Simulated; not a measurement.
# Collinear magnetic orders of GdGa, part 2 of 2

A self-consistent run ends on one state, which hangs on the start. Several orders of GdGa are therefore started and their energies compared.

Plane-wave spin-polarised DFT; first run at PBEsol with U = 6 eV on Gd f; each input names its own settings.

So far, largest site moment (μB): step 2 (run 1 (ferro ++)) 7.24; step 3 (order 2, typed as antiferro +−) 7.13; step 4 (run 3 (antiferro q=(0,1/2,0) +−+−)) 7.18.

**5. Run 4 (antiferro q=(1/2,1/2,0) +−−+)**

Level of this step: PBEsol with U = 6 eV on Gd f; plane-wave spin-polarised DFT, collinear, default PAW files, self-consistent single point.

The density is converged from the given moments; the state reached depends on that start.

The cell is doubled to 8 atoms to hold this order.

This run holds the same structure in another cell (a 5.933 → 11.865 Å, b 11.865 → 4.254 Å, γ 138.0 → 69.0°).

Input file input.yaml:

```yaml
crystal:
  lattice:
    - [4.254383433, -11.076199057, 0.0]
    - [4.254383433, 0.0, 0.0]
    - [0.0, 0.0, 4.14298222]
  atoms:
    - { symbol: Gd, position: [0.14406981, 0.35593019, 0.25], spin: 7.0 }
    - { symbol: Gd, position: [0.64406981, 0.35593019, 0.25], spin: -7.0 }
    - { symbol: Gd, position: [0.85593019, 0.64406981, 0.75], spin: -7.0 }
    - { symbol: Gd, position: [0.35593019, 0.64406981, 0.75], spin: 7.0 }
    - { symbol: Ga, position: [0.43033379, 0.06966621, 0.25] }
    - { symbol: Ga, position: [0.93033379, 0.06966621, 0.25] }
    - { symbol: Ga, position: [0.56966621, 0.93033379, 0.75] }
    - { symbol: Ga, position: [0.06966621, 0.93033379, 0.75] }
magnetization:
  spin_polarized: true
kpoints:
  mp_grid: { grid: [5, 10, 10] }
hamiltonian:
  xc: pbesol
  hubbard:
    sites: [{ species: Gd, l: f, u_eff: 6.0 }]
    projectors: ortho-atomic
scf:
  occupations: { method: fermi_dirac, width: 0.1 }
  lower_state_search: "off"
checkpoint:
  write: ground.run
  compress: false
  write_wavefunctions: false
  write_every: 100000
```

The run is started by

```console
> dft run input.yaml --threads 4 --pin off --max-ram 8192MiB --backend cpu --events-out ev --progress --plain --runs-dir out
```

Numbers of over 12 decimals in the logs are rounded to 6 here.

The log of the run:

```text
[...]
Crystal: 8 atoms, lattice volume = 195.227 Å³
Basis set: ecut = 420 eV, 3771 PW (Γ)
Bands: 92, of which v1, the nominal top of the filled ones, is band 62 counted from 1 (61 counted from 0)
Symmetry: 8 space group operations
[...]
k-points: 108 of 500
[...]
Starting moments: Σ|m| = 28 μB on 4 of 8 sites
[...]
Per-site moments (μB) at R_I (Å): [(7.234284, 1.271088), (-7.234284, 1.271088), (-7.234284, 1.271088), (7.234284, 1.271088), (-0.00258144, 1.065558), (0.00258144, 1.065558), (0.00258144, 1.065558), (-0.00258144, 1.065558)]
Free energy (F): -51889.297201 eV
[...]
Internal energy: -51889.066633 eV  (E = F + TS)
E sigma→0 (E₀):  -51889.181917 eV
Entropy (-TS):   -0.230568 eV (-28.821 meV/atom)
Fermi energy:    11.613079 eV
[...]
Occupation matrices written to <dir>
[key lines of the parts left out:]
SCF converged after 15 iterations
Magnetization: 0.0000 μB (62.0000 up, 62.0000 down)
```

It took 75 s on 4 threads of Arm Neoverse V1, shared host; peak memory 3 GiB; 4.9 min of CPU time.

The run ends antiferromagnetic, with moments up to 7.23 μB, 2.79 meV an atom above the first run in free energy.

**6. Run 5 (antiferro q=(1/2,1/2,0) +−+−)**

A self-consistent run from these starting moments shows which magnetic state they lead to.

This order needs a doubled cell of 8 atoms.

Edit input.yaml of step 5 so:

```diff
@@ -8,4 +8,4 @@
     - { symbol: Gd, position: [0.64406981, 0.35593019, 0.25], spin: -7.0 }
-    - { symbol: Gd, position: [0.85593019, 0.64406981, 0.75], spin: -7.0 }
-    - { symbol: Gd, position: [0.35593019, 0.64406981, 0.75], spin: 7.0 }
+    - { symbol: Gd, position: [0.85593019, 0.64406981, 0.75], spin: 7.0 }
+    - { symbol: Gd, position: [0.35593019, 0.64406981, 0.75], spin: -7.0 }
     - { symbol: Ga, position: [0.43033379, 0.06966621, 0.25] }
```

The log of the run:

```text
[...]
Crystal: 8 atoms, lattice volume = 195.227 Å³
Basis set: ecut = 420 eV, 3771 PW (Γ)
Bands: 92, of which v1, the nominal top of the filled ones, is band 62 counted from 1 (61 counted from 0)
Symmetry: 8 space group operations
[...]
k-points: 108 of 500
[...]
Starting moments: Σ|m| = 28 μB on 4 of 8 sites
[...]
Per-site moments (μB) at R_I (Å): [(7.143953, 1.271088), (-7.143953, 1.271088), (7.143953, 1.271088), (-7.143953, 1.271088), (0.00738981, 1.065558), (-0.00738981, 1.065558), (0.00738981, 1.065558), (-0.00738981, 1.065558)]
Free energy (F): -51889.128566 eV
[...]
Internal energy: -51888.860863 eV  (E = F + TS)
E sigma→0 (E₀):  -51888.994714 eV
Entropy (-TS):   -0.267703 eV (-33.463 meV/atom)
Fermi energy:    11.664474 eV
[...]
Occupation matrices written to <dir>
[key lines of the parts left out:]
SCF converged after 14 iterations
Magnetization: 0.0000 μB (62.0000 up, 62.0000 down)
```

It took 66 s on 4 threads; peak memory 3 GiB.

The run ends antiferromagnetic, with moments up to 7.14 μB, 23.9 meV an atom above the first run in free energy.

**7. Ranking**

Lowest of the starts tried; no proof of the ground state. Ranking, by row:

```
                 typed order        final state  order kept  energy over the lowest (meV an atom)  energy (meV a magnetic atom)  largest moment (μB)  net moment (μB a cell)  atoms
                    ferro ++      ferromagnetic         yes                                     0                             0                 7.24                   15.33      4
antiferro q=(1/2,1/2,0) +--+  antiferromagnetic         yes                                 2.794                         5.588                7.234                       0      8
  antiferro q=(0,1/2,0) +-+-  antiferromagnetic         yes                                 17.21                         34.41                7.179                       0      8
antiferro q=(1/2,1/2,0) +-+-  antiferromagnetic         yes                                 23.87                         47.75                7.144                       0      8
                antiferro +-  antiferromagnetic         yes                                 24.96                         49.92                7.135                       0      4
```

**8. Do the couplings give these energies?**

Couplings from a run on the lowest state (constrained moments), the nearest shells, then any above a tenth of the largest J:

```csv
pair,distance (Å),mean J (meV),range within the shell (meV)
Gd–Gd,3.78,3.48,0
Gd–Gd,3.80,0.791,0
Gd–Gd,4.14,0.844,0
Gd–Gd,4.25,1.82,0
Gd–Gd,5.71,-0.479,0
Gd–Gd,5.93,0.150,0.055
Gd–Gd,6.98,0.462,0
Gd–Gd,6.99,-0.265,0
```

With E = −Σ J e·e over ordered pairs, summed pair by pair out to 11.88 Å, the orders cost (meV a magnetic atom):

| typed order | self-consistent | from the couplings |
| --- | --- | --- |
| ferro ++ | 0.0 | 0.0 |
| antiferro q=(1/2,1/2,0) +--+ | 5.6 | 2.0 |
| antiferro q=(0,1/2,0) +-+- | 34.4 | 27.1 |
| antiferro q=(1/2,1/2,0) +-+- | 47.7 | 37.1 |
| antiferro +- | 49.9 | 37.3 |

**9. Summary of results**

| Item | Value |
| --- | --- |
| lowest state found | ferromagnetic (typed ferro ++) |
| largest site moment in that state | 7.24 μB |
| net moment a cell in that state | 15.3 μB |
| next state | antiferromagnetic, 5.59 meV a magnetic atom higher |

In words: Of the runs that finished, the ferromagnetic state from the start «ferro ++» lies lowest, with moments up to 7.24 μB, 5.6 meV a magnetic atom below the next, an antiferromagnetic state. The moments on Gd change by no more than 2 % between the orders, so they keep their size. The couplings rank the orders as the self-consistent runs do; the largest miss is 12.6 meV, on an order at 49.9 meV. These are free energies at a smearing of 0.1 eV; extrapolated to zero width the step to the next state is 7.64 meV a magnetic atom.

Caveats: Only free energies at a smearing of 0.1 eV are compared; with states at the Fermi level the differences shift at zero width. Only 5 distinct end states were reached, which is no proof of the ground state: further patterns and wavevectors are not in the ranking. The cell is a computed entry of a database, at its computed volume; whether it is the phase that this substance takes at low temperature was not checked, so the results belong to this structure alone. The program's own search for lower states was off in the run that this rests on. The 4f shell is half filled, so it carries no orbital moment to first order.

[Logs and program files are shortened in this print: banners, set-up blocks, solver, clock and traceback lines can be left out without a mark of their own.]

[Logs are printed without paths, hosts, clocks, repeated set-up lines and the standing remarks that a program may print on its own settings, such as how far it seeks lower states.]

[Hosts, paths, dates, database ids (printed as entryN), source tags and the programs' standing remarks are cut or masked in the printed files.]

[Where a cell is said to come from a database of computed structures, the database is the Materials Project.]
